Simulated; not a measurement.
## AlAs (F-43m): the PBE gap against the k mesh of the density

How far can the k mesh of the density be lowered for the gap of AlAs (F-43m)?

Main program and level: unnamed code; DFT, PBE, plane waves, PAW; PAW set soft_1.

### 1. The structure

It takes space group F-43m (No. 216, cubic). Conventional cell: a = 5.661 Å, b = 5.661 Å, c = 5.661 Å, α = 90.00°, β = 90.00°, γ = 90.00°. Nearest to Al lie 4 As at 2.45 Å. Nearest to As lie 4 Al at 2.45 Å. Farther neighbours are not listed.

The cell and positions come from the Crystallography Open Database and are kept as given unless a step says otherwise.

### 2. k mesh of the density: 2×2×2

The input, input.yaml:

```yaml
crystal:
  lattice:
    - [0.0, 2.8304, 2.8304]
    - [2.8304, 0.0, 2.8304]
    - [2.8304, 2.8304, 0.0]
  atoms:
    - { symbol: Al, position: [0.0, 0.0, 0.0] }
    - { symbol: As, position: [0.25, 0.25, 0.25] }
kpoints:
  mp_grid: { grid: [2, 2, 2] }
  band_path:
    path:
      - [0.0, 0.0, 0.0]
      - [-0.5, -0.5, 0.0]
      - [-0.375, -0.375, 0.25]
      - [-0.375, 0.0, 0.375]
      - [0.0, 0.0, 0.5]
      - [-0.5, -0.25, 0.25]
    npoints: 1
hamiltonian:
  xc: pbe
  pseudopotentials: { kind: paw, paw: { folder: soft_1 } }
scf:
  occupations: { method: fixed }
  n_extra_bands: 4
output:
  eigenvalues: true
  write_density: true
  write_potential: true
  elf: true
  volumetric_format: npy
```

On the command line:

```bash
> dft run input.yaml --threads 3 --pin off --max-ram 92160MiB --backend cuda --events-out ev --progress --plain --runs-dir out --devices 1 --max-vram 13GiB
```

Numbers of over 12 decimals in the logs are rounded to 6 here.

Output:

```text
scf.n_extra_bands = 4 over 9 filled bands (N_el = 18.0): the run solves 13 bands
GPUs: using 1 of 1 available (devices: 1).
Engine: dft, x86_64-unknown-linux-gnu
Pseudopotentials: kind: paw
Pseudopotential: Al, paw, valence charge 3, recommended cutoff 420 eV (normal), soft_1/Al.paw
Pseudopotential: As, paw, valence charge 15, recommended cutoff 420 eV (normal), soft_1/As.paw
Functional definition: PBE
  parameter kappa = 0.804
  parameter beta = 0.066725
  exchange = pbe_x(kappa = kappa, mu = beta*pi^2/3)
  correlation = pbe_c(beta = beta)
device memory: the entry about to start is reckoned to put 1.3 GiB on a device that reports 37.2 GiB free (of which the cap on the GPU budget leaves the run 13.0 GiB)
GPU FFT provider: cuFFT
GPU libraries: cuBLAS 13.8.2, cuFFT 12.4.0, cuSOLVER 12.3.4
Crystal: 2 atoms, lattice volume = 45.350 Å³
Basis set: ecut = 420 eV, 893 PW (Γ)
Bands: 13, of which v1, the nominal top of the filled ones, is band 9 counted from 1 (8 counted from 0)
Symmetry: 24 space group operations
Space group: F-43m (ITA 216), of the structure as read, at distance tolerance 3.6e-5 Å
k-points: 3 of 8
Non-local potential: Al, projectors of the file, l = 0: 2, l = 1: 2, l = 2: 1
Non-local potential: As, projectors of the file, l = 0: 2, l = 1: 2, l = 2: 3, l = 3: 1
PAW form: soft (Blöchl's): semilocal exchange-correlation on the pseudo side does not see the compensation charge
PAW one-centre angular grid: Al, 110 points (default); XC on 64 Gauss nodes
PAW one-centre angular grid: As, 590 points (default); XC on 64 Gauss nodes
Initial density: superposition of atomic densities (chi_scale 0.1, normalization cell, long waves kept (reshape's long-wave potential 0.00 eV rms))
Initial wavefunctions: pseudopotential atomic-orbital guess
GPU buffer pool allocated for 19683 grid points (all kernels)
GPU transforms: local potential and band sums: pruned to the plane-wave sphere, on 25×27×27
Functional: x = pbe(κ = 0.804, μ = 0.219515), c = pbe(β = 0.066725)
SCF iter   1: F=—  HF=-5392.952230 eV  |F-HF|=—  |Δ(HF+E_count)|=         —  Δρ=4.89e-2  dr2=1.45e0  ethr=3.10e-3  ⟨swp⟩=4.3  Hψ=196  notcnv=0  defer=4
preconditioner: auto → none  [insulator: Δε(μ)=1.808 eV  Ē_g=9.816 eV  n_scr=14 (ndim 8)  ℏωp=15.6 eV  f_vac=0.000  ε∞_Penn≈3.5]
SCF iter   2: F=—  HF=-5392.643481 eV  |F-HF|=—  |Δ(HF+E_count)|=   3.09e-1  Δρ=2.22e-2  dr2=1.79e-1  ethr=3.10e-3  ⟨swp⟩=2.0  Hψ=81  notcnv=0  defer=3
SCF iter   3: F=—  HF=-5392.634002 eV  |F-HF|=—  |Δ(HF+E_count)|=   9.48e-3  Δρ=6.31e-3  dr2=1.99e-2  ethr=9.95e-4  ⟨swp⟩=3.0  Hψ=75  notcnv=0  defer=3
SCF iter   4: F=—  HF=-5392.632440 eV  |F-HF|=—  |Δ(HF+E_count)|=   1.56e-3  Δρ=1.25e-3  dr2=4.04e-4  ethr=1.10e-4  ⟨swp⟩=2.3  Hψ=71  notcnv=0  defer=3
SCF iter   5: F=—  HF=-5392.632767 eV  |F-HF|=—  |Δ(HF+E_count)|=   3.27e-4  Δρ=2.96e-4  dr2=1.87e-5  ethr=2.24e-6  ⟨swp⟩=2.3  Hψ=59  notcnv=0  defer=3
SCF iter   6: F=—  HF=-5392.632833 eV  |F-HF|=—  |Δ(HF+E_count)|=   6.62e-5  Δρ=3.53e-5  dr2=3.26e-7  ethr=1.04e-7  ⟨swp⟩=2.3  Hψ=56  notcnv=0  defer=1
SCF iter   7: F=-5392.632834 eV  HF=-5392.632834 eV  |F-HF|=9.09e-13  |Δ(HF+E_count)|=   8.14e-7  Δρ=2.17e-6  dr2=2.81e-9  ethr=5.56e-10  ⟨swp⟩=5.7  Hψ=204  notcnv=0
SCF 1 converged in 7 iterations: F = -5392.632834 eV  dr2 = 2.81e-9
[...]
device memory: the entry about to start is reckoned to put 0.7 GiB on a device that reports 37.2 GiB free (of which the cap on the GPU budget leaves the run 13.0 GiB)
NSCF: frozen V_eff on 6 k-points
SCF converged after 7 iterations
Free energy (F): -5392.632834 eV
Harris-Foulkes:  -5392.632834 eV  (|F-HF|=9.09e-13)
Internal energy: -5392.632834 eV  (E = F + TS)
E sigma→0 (E₀):  -5392.632834 eV
Fermi energy:    6.443275 eV
--- Per-component energies (eV) ---
  E_band       = -259.296909
  E_kinetic    = 125.798780
  E_local      = -2391.348620  (includes V_loc(G=0)·N_el)
  E_nonlocal   = -383.620820
  E_hartree    = 1305.485355
  E_xc         = -109.167918
  E_vxc        = -104.373151  (∫ρ·V_xc dr)
  E_paw        = -2483.443546  (= ΣΔE_a)
  E_vpaw       = -116.721857  (= ΣTr[D̂ρ^β])
  E_aug_tail   = -0.000005  (compensation charges beyond the density's cutoff)
  E_ewald      = -1456.336059
  E_smearing   = -0.000000  (= −TS)
  E_closure    = -0.000000  (closes the sum)
  Σ components = -5392.632834   (vs F -5392.632834, Δ=0.00e0)
--- Band table (eV) ---
  k-point 0: bands = [... 5 lower, -5.4189, 6.4433, 6.4433, 6.4433, 8.4652, 10.5248, 10.5248, 10.5248]
  k-point 1: bands = [... 5 lower, -3.9453, 0.7491, 5.5871, 5.5871, 8.4628, 10.9243, 10.9243, 14.1221]
  k-point 2: bands = [... 5 lower, -3.3650, 0.8774, 4.1999, 4.1999, 7.7173, 8.5933, 16.6419, 16.6419]
```

Elapsed: 2.4 s, on 1 × NVIDIA H100 80GB HBM3 (shared by 6 runs) with 3 threads of AMD EPYC 7R13 (Zen 3), shared host; peak memory 0.89 GiB; 3.2 s of CPU time.

This step gave:

```
gap                  : 1.274 eV
valence top at       : Γ
conduction bottom at : X
least direct gap     : 2.022 eV
```

The gap is indirect, with the least direct gap 0.75 eV higher.

### 3. k mesh of the density: 4×4×4

input.yaml: that of step 2 with these lines changed.

```diff
@@ -9,3 +9,3 @@
 kpoints:
-  mp_grid: { grid: [2, 2, 2] }
+  mp_grid: { grid: [4, 4, 4] }
   band_path:
@@ -27,5 +27 @@
   eigenvalues: true
-  write_density: true
-  write_potential: true
-  elf: true
-  volumetric_format: npy
```

Output:

```text
[...]
GPUs: using 1 of 1 available (devices: 1).
[...]
GPU FFT provider: cuFFT
GPU libraries: cuBLAS 13.8.2, cuFFT 12.4.0, cuSOLVER 12.3.4
Crystal: 2 atoms, lattice volume = 45.350 Å³
Basis set: ecut = 420 eV, 893 PW (Γ)
Bands: 13, of which v1, the nominal top of the filled ones, is band 9 counted from 1 (8 counted from 0)
[... 1 set-up line as in the run before ...]
[...]
Fermi energy:    6.149239 eV
[...]
--- Band table (eV; the first three rows and the last of 8) ---
  k-point 0: bands = [... 5 lower, -5.7126, 6.1492, 6.1492, 6.1492, 8.1991, 10.4253, 10.4253, 10.4253]
  k-point 1: bands = [... 5 lower, -5.1349, 2.7612, 5.6700, 5.6700, 8.7571, 11.0479, 11.0479, 12.5997]
  k-point 2: bands = [... 5 lower, -4.2908, 0.5743, 5.3241, 5.3241, 8.2823, 10.8145, 10.8145, 13.8912]
  k-point 7: bands = [... 5 lower, -3.7075, 1.0546, 2.9705, 3.3229, 10.4642, 11.7859, 11.8398, 12.1983]
[key lines of the parts left out:]
SCF converged after 7 iterations
Free energy (F): -5394.495118 eV
```

Wall time 3.1 s (1 × NVIDIA H100 80GB HBM3 (shared by 6 runs) with 3 threads); peak memory 0.88 GiB.

Numbers from this step:

| Quantity | Value |
| --- | --- |
| gap | 1.421 eV |
| valence top at | Γ |
| conduction bottom at | X |
| least direct gap | 2.050 eV |

The gap is 1.421 eV, +0.147 eV from the run before at this level.

### 4. k mesh of the density: 8×8×8 (the default)

input.yaml, the sections that differ from step 3:

```yaml
kpoints:
  mp_grid: { grid: [8, 8, 8] }
  band_path:
    path:
      - [[0.0, 0.0, 0.0], [-0.5, -0.5, 0.0], [-0.375, -0.375, 0.25]]
      - [[-0.375, 0.0, 0.375], [0.0, 0.0, 0.0], [0.0, 0.0, 0.5], [-0.5, -0.25, 0.25], [-0.5, -0.5, 0.0]]
    npoints: 10
scf:
  occupations: { method: fermi_dirac, width: 0.02 }
  n_extra_bands: 4
output:
  eigenvalues: true
  write_density: true
  write_potential: true
  elf: true
  volumetric_format: npy
# crystal, hamiltonian: as in step 3
```

Output:

```text
[...]
GPUs: using 1 of 1 available (devices: 1).
[...]
GPU FFT provider: cuFFT
GPU libraries: cuBLAS 13.8.2, cuFFT 12.4.0, cuSOLVER 12.3.4
Crystal: 2 atoms, lattice volume = 45.350 Å³
Basis set: ecut = 420 eV, 893 PW (Γ)
Bands: 13, of which v1, the nominal top of the filled ones, is band 9 counted from 1 (8 counted from 0)
[... 1 set-up line as in the run before ...]
[...]
Fermi energy:    6.832437 eV
[...]
--- Band table (eV; the first three rows and the last of 29) ---
  k-point 0: bands = [... 5 lower, -5.7517, 6.1098, 6.1098, 6.1098, 8.1662, 10.4135, 10.4135, 10.4135]
  k-point 1: bands = [... 5 lower, -5.5992, 4.6870, 5.9498, 5.9498, 8.9120, 10.6947, 10.6947, 10.8166]
  k-point 2: bands = [... 5 lower, -5.1762, 2.7319, 5.6336, 5.6336, 8.7349, 11.0344, 11.0344, 12.5668]
  k-point 28: bands = [... 5 lower, -3.7583, 1.0346, 2.9419, 3.2974, 10.4384, 11.7611, 11.8253, 12.1765]
[key lines of the parts left out:]
SCF converged after 7 iterations
Free energy (F): -5394.610024 eV
```

Elapsed: 4.9 s, on 1 × NVIDIA H100 80GB HBM3 (shared by 6 runs) with 3 threads; peak memory 0.89 GiB.

Numbers from this step:

```yaml
gap: 1.445 eV
valence_top_at: Γ
conduction_bottom_at: X
least_direct_gap: 2.056 eV
```

The gap is 1.445 eV, +0.024 eV from the run before at this level.

### 5. k mesh of the density: 10×10×10

input.yaml, the sections that differ from step 4:

```yaml
kpoints:
  mp_grid: { grid: [10, 10, 10] }
  band_path:
    path:
      - [0.0, 0.0, 0.0]
      - [-0.5, -0.5, 0.0]
      - [-0.375, -0.375, 0.25]
      - [-0.375, 0.0, 0.375]
      - [0.0, 0.0, 0.5]
      - [-0.5, -0.25, 0.25]
    npoints: 1
scf:
  occupations: { method: fixed }
  n_extra_bands: 4
# crystal, hamiltonian, output: as in step 4
```

Output:

```text
[...]
GPUs: using 1 of 1 available (devices: 1).
[...]
GPU FFT provider: cuFFT
GPU libraries: cuBLAS 13.8.2, cuFFT 12.4.0, cuSOLVER 12.3.4
Crystal: 2 atoms, lattice volume = 45.350 Å³
Basis set: ecut = 420 eV, 893 PW (Γ)
Bands: 13, of which v1, the nominal top of the filled ones, is band 9 counted from 1 (8 counted from 0)
[... 1 set-up line as in the run before ...]
[...]
Fermi energy:    6.108899 eV
[...]
--- Band table (eV; the first three rows and the last of 47) ---
  k-point 0: bands = [... 5 lower, -5.7526, 6.1089, 6.1089, 6.1089, 8.1655, 10.4133, 10.4133, 10.4133]
  k-point 1: bands = [... 5 lower, -5.6545, 5.0788, 6.0021, 6.0021, 8.8028, 10.6044, 10.6044, 10.6163]
  k-point 2: bands = [... 5 lower, -5.3731, 3.4895, 5.7611, 5.7611, 8.8804, 10.9509, 10.9509, 11.7958]
  k-point 46: bands = [... 5 lower, -3.7625, 0.9919, 3.0344, 3.3467, 9.8619, 10.8769, 12.4961, 13.1481]
[key lines of the parts left out:]
SCF converged after 7 iterations
Free energy (F): -5394.611387 eV
```

Elapsed: 4.7 s, on 1 × NVIDIA H100 80GB HBM3 (shared by 6 runs) with 3 threads; peak memory 0.9 GiB; 4.7 s of CPU time.

This step gave:

```
gap                  : 1.446 eV
valence top at       : Γ
conduction bottom at : X
least direct gap     : 2.057 eV
```

The gap is 1.446 eV, +0.001 eV from the run before at this level.

### 6. The series

Differences are against the last row; a negative gap means that bands overlap, and a run with a band path holds that path's time. Times are wall times on 1 × NVIDIA H100 80GB HBM3 (shared by 6 runs) with 3 threads of AMD EPYC 7R13 (Zen 3), shared host, good to a factor of about two.

| k mesh of the density | gap (eV) | direct gap (eV) | gap error (eV) | energy error (meV/atom) | irreducible k | time |
| --- | --- | --- | --- | --- | --- | --- |
| 2×2×2 | 1.274 | 2.022 | −0.172 | +989.3 | 3 | 2.4 s |
| 4×4×4 | 1.421 | 2.050 | −0.025 | +58.1 | 8 | 3.1 s |
| 8×8×8 | 1.445 | 2.056 | −0.001 | +0.7 | 29 | 4.9 s |
| 10×10×10 | 1.446 | 2.057 | +0.000 | +0.0 | 47 | 4.7 s |

### 7. Summary of results

```yaml
2x2x2: 1.274 eV
4x4x4: 1.421 eV
8x8x8: 1.445 eV
10x10x10: 1.446 eV
```

**Reading.** The gap holds to 0.02 eV from 8×8×8 on. At 2×2×2 the gap is off by −0.172 eV and the energy by +989 meV/atom. The gap is read over the mesh and added points near the edges, so meshes differ mainly through the density and, for a hybrid, the exchange operator.

[Paths, hosts, dates, memory and timing lines, banners, echoed tables and standing remarks are left out of the program output.]

[Logs are printed without paths, hosts, clocks, repeated set-up lines and the standing remarks that a program may print on its own settings, such as how far it seeks lower states.]

[Runs of the session that timed out or met a known fault of the program may be left out.]

[Cells called generated may have been cut or substituted from an entry of the Crystallography Open Database or the Materials Project.]

[Hosts, paths, dates, database ids (printed as entryN), source tags and the programs' standing remarks are cut or masked in the printed files.]
